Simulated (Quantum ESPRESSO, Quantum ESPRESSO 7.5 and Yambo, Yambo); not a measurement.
# Mg2Si (Fm-3m): one start, several treatments of the self-energy

Aim: compare treatments of exchange, screening and correlation for the gap of Mg2Si (Fm-3m).

Program: Quantum ESPRESSO 7.5 and Yambo 5.3.0. Level of theory: PBE and many-body steps on it, plane waves. Results are calculated unless marked as measured.

## (1) Set-up

It takes space group Fm-3m (No. 225, cubic). Conventional cell: a = 6.350 Å, b = 6.350 Å, c = 6.350 Å, α = 90.00°, β = 90.00°, γ = 90.00°. Mg has 4 Si at 2.75 Å nearest. Nearest to Si lie 8 Mg at 2.75 Å. Farther neighbours are not listed.

The cell and positions come from the Crystallography Open Database and are kept as given unless a step says otherwise.

## (2) Empty states on the mesh, 4×4×4 mesh, 586 bands

This step: Quantum ESPRESSO 7.5; DFT, PBE, plane waves, norm-conserving pseudopotentials.

The sums over transitions need many empty states on a uniform mesh; this step solves for them.

Contents of pw.in:

```
&control
  calculation = 'nscf'
  prefix = 'x'
  outdir = 'o'
  pseudo_dir = 'pseudo'
/
&system
  ibrav = 0
  nat = 3
  ntyp = 2
  ecutwfc = 76.0
  nbnd = 586
  force_symmorphic = .true.
/
&electrons
  conv_thr = 1e-9
  electron_maxstep = 80
  diago_full_acc = .true.
  diago_thr_init = 5e-6
/
ATOMIC_SPECIES
  Mg 24.305 Mg.upf
  Si 28.085 Si.upf
CELL_PARAMETERS angstrom
  -0.0000000000 3.1750000000 3.1750000000
  3.1750000000 -0.0000000000 3.1750000000
  3.1750000000 3.1750000000 -0.0000000000
ATOMIC_POSITIONS crystal
  Mg 0.2500000000 0.2500000000 0.2500000000
  Mg 0.7500000000 0.7500000000 0.7500000000
  Si 0.0000000000 0.0000000000 0.0000000000
K_POINTS automatic
  4 4 4 0 0 0
```

Run with:

```sh
$ OMP_NUM_THREADS=1 mpirun -n 4 pw.x -nk 4 -in pw.in > pw.out
```

The program printed:

```text
Program PWSCF v.7.5 starts

     This program is part of the open-source Quantum ESPRESSO suite
     for quantum simulation of materials; please cite
         "P. Giannozzi et al., J. Phys.:Condens. Matter 21 395502 (2009);
         "P. Giannozzi et al., J. Phys.:Condens. Matter 29 465901 (2017);
         "P. Giannozzi et al., J. Chem. Phys. 152 154105 (2020);
     in publications or presentations arising from this work. More details at

     Atomic positions and unit cell read from directory:
     o/x.save/

     Message from routine setup:
[...]
k =-0.3536-0.3536 0.3536 (  4850 PWs)   bands (ev):

[...]
52.3766  52.6742  53.8839  53.8839  54.1025  55.6677  57.2092  57.2092
     [... 62 further rows ...]
   241.6518 241.6742 241.6742 242.0309 242.0309 242.5906 242.5906 243.1920
   243.6647 244.9112

          k = 0.3536 0.0000 0.0000 (  4833 PWs)   bands (ev):

     [... further k-points ...]

     highest occupied, lowest unoccupied level (ev):     5.8639    6.0666

     XML data file, pseudopotentials, collected wavefunctions

=------------------------------------------------------------------------------=
   JOB DONE.
=------------------------------------------------------------------------------=
```

The job ended after 1.7 min (4 MPI ranks of Arm Neoverse V2, shared host; peak memory 1.3 GiB).

This step gave:

```
gap                                                           : 0.2027 eV
k of the valence top                                          : 0, 0, 0
k of the conduction bottom                                    : 0, -0.5, -0.5
least direct gap                                              : 1.861 eV
k points computed                                             : 8
lowest point of the top converged band, above the valence top : 236.3109 eV
```

On this mesh the gap is 0.203 eV.

The density comes from a self-consistent run that is not shown.

## (3) Conversion and set-up

This step: Yambo 5.3.0; conversion and set-up on PBE, plane waves, norm-conserving pseudopotentials.

The states are converted to the many-body program's format and the q mesh is built.

Run with:

```sh
$ (cd o/x.save; p2y > p2y.log; mv SAVE ../..); yambo > setup.log
```

The program printed:

```text
 Yambo, version 5.3.0

 [02] CORE Variables Setup
 =========================

  [02.01] Unit cells
  ==================

  Cell kind             :  FCC
  Atoms in the cell     :  Mg  Si
  number of Mg atoms    :  2
  number of Si atoms    :  1

  List of atomic masses
  Mass of Mg    :  24.30500
  Mass of Si    :  28.08500

  List of atomic coordinates    : [cc]
  Mg1       :  2.999940  2.999940  2.999940  order 1
  Mg2       :  8.999821  8.999821  8.999821  order 2
  Si1       :  0.000000  0.000000  0.000000  order 3

[...]
==========================================

 IBZ Q-points                                      :   8
 BZ  Q-points                                      :   64

 K/Q-points units:
 rlu = crystal or reduced units; cc = cartesian coordinates; iku = interal k-units

 Q [1]          [rlu]:  0.000000  0.000000  0.000000
 Q [2]          [rlu]: -0.54531E-17 -0.54531E-17  0.25000
 Q [3]          [rlu]:  0.10906E-16  0.10906E-16 -0.50000
[...]
Q [7]          [rlu]: -0.14976E-16 -0.50000     -0.50000
 Q [8]          [rlu]:  0.250000 -0.500000 -0.250000

  [03.01] X indexes
  =================

   [03.01.01] Sigma indexes
   ========================

 [06] Game Over & Game summary
```

## (4) G0W0, Godby-Needs plasmon pole

Now the one-shot GW correction: screening in the RPA, then the self-energy of the levels asked for.

This step: G0W0 on PBE, plane waves, norm-conserving pseudopotentials.

Contents of gw2.in:

```
HF_and_locXC
gw0
dyson
ppa
em1d
rim_cut
RandQpts= 1000000
RandGvec= 1 RL
EXXRLvcs= 76 Ry
VXCRLvcs= 304 Ry
Chimod= "HARTREE"
% BndsRnXp
 1 | 246 |
%
NGsBlkXp= 16 Ry
% LongDrXp
 1 | 1 | 1 |
%
% GbndRnge
 1 | 246 |
%
DysSolver= "n"
ExtendOut
PPAPntXp= 27.21138 eV
% QPkrange
 1 | 1 | 11 | 14 |
 7 | 7 | 11 | 14 |
%
```

Run with:

```sh
$ OMP_NUM_THREADS=1 mpirun -n 4 yambo -F gw2.in -J gw2 -C gw2 > gw2.log
```

The program printed:

```text
 Yambo, version 5.3.0

 [02] CORE Variables Setup
 =========================

  [... cell, symmetries and grids as in the set-up ...]

  [02.05] Energies & Occupations
  ==============================

  [X] === General ===
  [X] Electronic Temperature                        :  0.000000  0.000000 [eV K]
  [X] Bosonic    Temperature                        :  0.000000  0.000000 [eV K]
  [X] Finite Temperature mode                       : no
  [X] El. density                                   :  0.37493E+24 [cm-3]
  [X] Fermi Level                                   :  5.863858 [eV]

  [X] === Gaps and Widths ===
  [X] Conduction Band Min                           :  0.202745 [eV]
  [X] Valence Band Max                              :  0.000000 [eV]
  [X] Filled Bands                                  :  12
  [X] Empty Bands                                   :    13   586
  [X] Direct Gap                                    :  1.861212 [eV]
  [X] Direct Gap localized at k                     :  1
  [X] Indirect Gap                                  :  0.202745 [eV]
  [X] Indirect Gap between kpts                     :   1   7
  [X] Last valence band width                       :  2.659366 [eV]
  [X] 1st conduction band width                     :  2.470837 [eV]

 [03] Transferred momenta grid and indexing
 ==========================================

 IBZ Q-points                                      :   8
 BZ  Q-points                                      :   64

 K/Q-points units:
 rlu = crystal or reduced units; cc = cartesian coordinates; iku = interal k-units

 Q [1]          [rlu]:  0.000000  0.000000  0.000000
 Q [2]          [rlu]: -0.54531E-17 -0.54531E-17  0.25000
 Q [3]          [rlu]:  0.10906E-16  0.10906E-16 -0.50000
 Q [4]          [rlu]:  0.74882E-17  0.25000      0.25000
 Q [5]          [rlu]:  0.17297E-16  0.25000      0.50000
 Q [6]          [rlu]:  0.10906E-16  0.25000     -0.25000
 Q [7]          [rlu]: -0.14976E-16 -0.50000     -0.50000
 Q [8]          [rlu]:  0.250000 -0.500000 -0.250000

 [04] Coloumb potential Random Integration (RIM)
 ===============================================

  [04.01] RIM initialization
  ==========================

  * Diagonal components only detected *

  8 x (sBL volume)        :  0.071778 [a.u.]
  sBZ random points       :  1000000
  Points outside the sBZ  :   7968281
  RL volume               :  0.574225 [a.u.]
  Integrated volume       :  0.576510 [a.u.]

  [04.02] RIM integrals
  =====================

  Gamma point sphere radius             :  0.075384 [a.u.]
  Points outside the sphere             :   800476
  [Int_sBZ(q=0) 1/q^2]*(Vol_sBZ)^(-1/3) =:  7.776341
                                 should be <:  7.795600

  Summary of Coulomb integrals for non-metallic bands |Q|[au] RIM/Bare

  Q [1] 0.100000E-4 0.997530 * Q [2] 0.226729 1.068569
  Q [4] 0.261805 1.067204 * Q [6] 0.370248 1.029847
  Q [5] 0.434154 1.022730 * Q [3] 0.453459 1.020753
  Q [7] 0.523609 1.017560 * Q [8] 0.585413 1.014308

 [WARNING] [Xp] User bands 1-246 break level degeneracy

 [05] Dipoles
 ============

  [05.01] Setup: observables and procedures
  =========================================

 [06] Dynamic Dielectric Matrix (PPA)
 ====================================

 [WR./gw2//ndb.pp]---------------------------------------------------------------
  Brillouin Zone Q/K grids (IBZ/BZ)                :    8   64    8   64
  RL vectors                                       :   5817 [WF]
  Coulomb cutoff potential                         : none
  Electronic Temperature                           :  0.000000 [K]
  Bosonic    Temperature                           :  0.000000 [K]
  PPA    diel. fun.  energies                      : Perdew, Burke & Ernzerhof(X)+Perdew, Burke & Ernzerhof(C)
  wavefunctions                                    : Perdew, Burke & Ernzerhof(X)+Perdew, Burke & Ernzerhof(C)
  Global Gauge                                     : length
  X matrix size                                    :   531
  X band range                                     :    1  246
  X e/h energy range                               : -1.000000 -1.000000 [eV]
  X Time ordering                                  : R
  X Hxc Kernel                                     : HARTREE
  X Drude frequency                                :  0.000000  0.000000
  X poles                                          :  100.0000 [o/o]
  RL vectors in the sum                            :   5817
  [r,Vnl] included                                 : yes
  Field direction                                  :  0.577350E-5  0.577350E-5  0.577350E-5
  BZ energy Double Grid                            : no
  BZ energy DbGd points                            : 0
  BZ Q point size factor                           : -1.000000
  X Optical Averaged directions                    : none

 [07] Local Exchange-Correlation + Non-Local Fock
 ================================================

 [VXC] Plane waves :   38781
 [EXS] Plane waves :   4957

 QP @ state[ 1 ] K range:  1  1
 QP @ state[ 1 ] b range:  11  14
 QP @ state[ 2 ] K range:   7   7
 QP @ state[ 2 ] b range:  11  14

 [xc] Functional : Perdew, Burke & Ernzerhof(X)+Perdew, Burke & Ernzerhof(C)
 [xc] LIBXC used to calculate xc functional
  PP Number of Atomic Species                      :  2
  NLCC RL compoments                               :   38781
  PP Number of Atomic Species                      :  2
  NLCC RL compoments                               :   38781

 [xc] E_xc :  -17.07147 [Ha]
      E_xc :  -34.14294 [Ry]

  Local XC kind (lXC) : Perdew, Burke & Ernzerhof(X)+Perdew, Burke & Ernzerhof(C)
  Non-Local XC kind (nlXC) : Hartree-Fock

  Corrections @ K [1] :  [eV]
 <11|nlXC|11> = -11.28473 -0.58703E-18 <11|lXC|11> = -10.07632 -0.21194E-20
 <12|nlXC|12> = -11.28474  0.56716E-17 <12|lXC|12> = -10.07632 -0.28327E-20
 <13|nlXC|13> = -5.185834  0.45188E-18 <13|lXC|13> = -9.238954  0.12082E-20
 <14|nlXC|14> = -5.463034 -0.27042E-17 <14|lXC|14> = -9.525676 -0.39270E-22

  Corrections @ K [7] :  [eV]
 <11|nlXC|11> = -11.85464 -0.12707E-17 <11|lXC|11> = -9.783830 -0.37440E-20
 <12|nlXC|12> = -11.85472 -0.90501E-17 <12|lXC|12> = -9.783830 -0.91459E-16
 <13|nlXC|13> = -4.453223 -0.31653E-17 <13|lXC|13> = -7.735276 -0.36878E-16
 <14|nlXC|14> = -5.995907  0.51281E-17 <14|lXC|14> = -9.451224  0.41304E-16

 [08] Dyson equation: Newton solver
 ==================================

  [08.01] G0W0 (W PPA)
  ====================

  [  GW  ] Bands range     :    1  246
  [GW/PPA] G damping       :  0.100000 [eV]

  QP @ state[ 1 ] K range:  1  1
  QP @ state[ 1 ] b range:  11  14
  QP @ state[ 2 ] K range:   7   7
  QP @ state[ 2 ] b range:  11  14

   Sc/G bands                                       :    1  246
   Sc/G damping                                     :  0.100000 ev
   Sc bands terminator                              : no
   Sx RL components                                 :   4957

   QP @ state[ 1 ] K range                          :  1  1
   QP @ state[ 1 ] b range                          :  11  14
   QP @ state[ 2 ] K range                          :   7   7
   QP @ state[ 2 ] b range                          :  11  14
   GF energies kind                                 : Perdew, Burke & Ernzerhof(X)+Perdew, Burke & Ernzerhof(C)
   GF WF`s kind                                     : Perdew, Burke & Ernzerhof(X)+Perdew, Burke & Ernzerhof(C)
   Xs energies kind                                 : Perdew, Burke & Ernzerhof(X)+Perdew, Burke & Ernzerhof(C)
   Xs WF`s kind                                     : Perdew, Burke & Ernzerhof(X)+Perdew, Burke & Ernzerhof(C)

 [11] Game Over & Game summary
```

Numbers from this step:

```
G0W0 gap on the points computed              : 0.6682 eV
starting gap on the mesh                     : 0.2027 eV
k of the valence top                         : 0, 0, 0
k of the conduction bottom                   : 0, -0.5, -0.5
least direct G0W0 gap on the computed points : 2.363 eV
Z at the valence top                         : 0.7609
Z at the conduction bottom                   : 0.7825
```

The gap on the mesh goes from 0.20 eV to 0.67 eV, a correction of +0.47 eV.

(Part 1 of 2 ends here.)

[Paths, hosts, dates, memory and timing lines, banners, echoed tables and standing remarks are left out of the program output.]

[Logs are printed without paths, hosts, clocks, repeated set-up lines and the standing remarks that a program may print on its own settings, such as how far it seeks lower states.]

[Runs of the session that timed out or met a known fault of the program may be left out.]

[Hosts, paths, dates, database ids (printed as entryN), source tags and the programs' standing remarks are cut or masked in the printed files.]
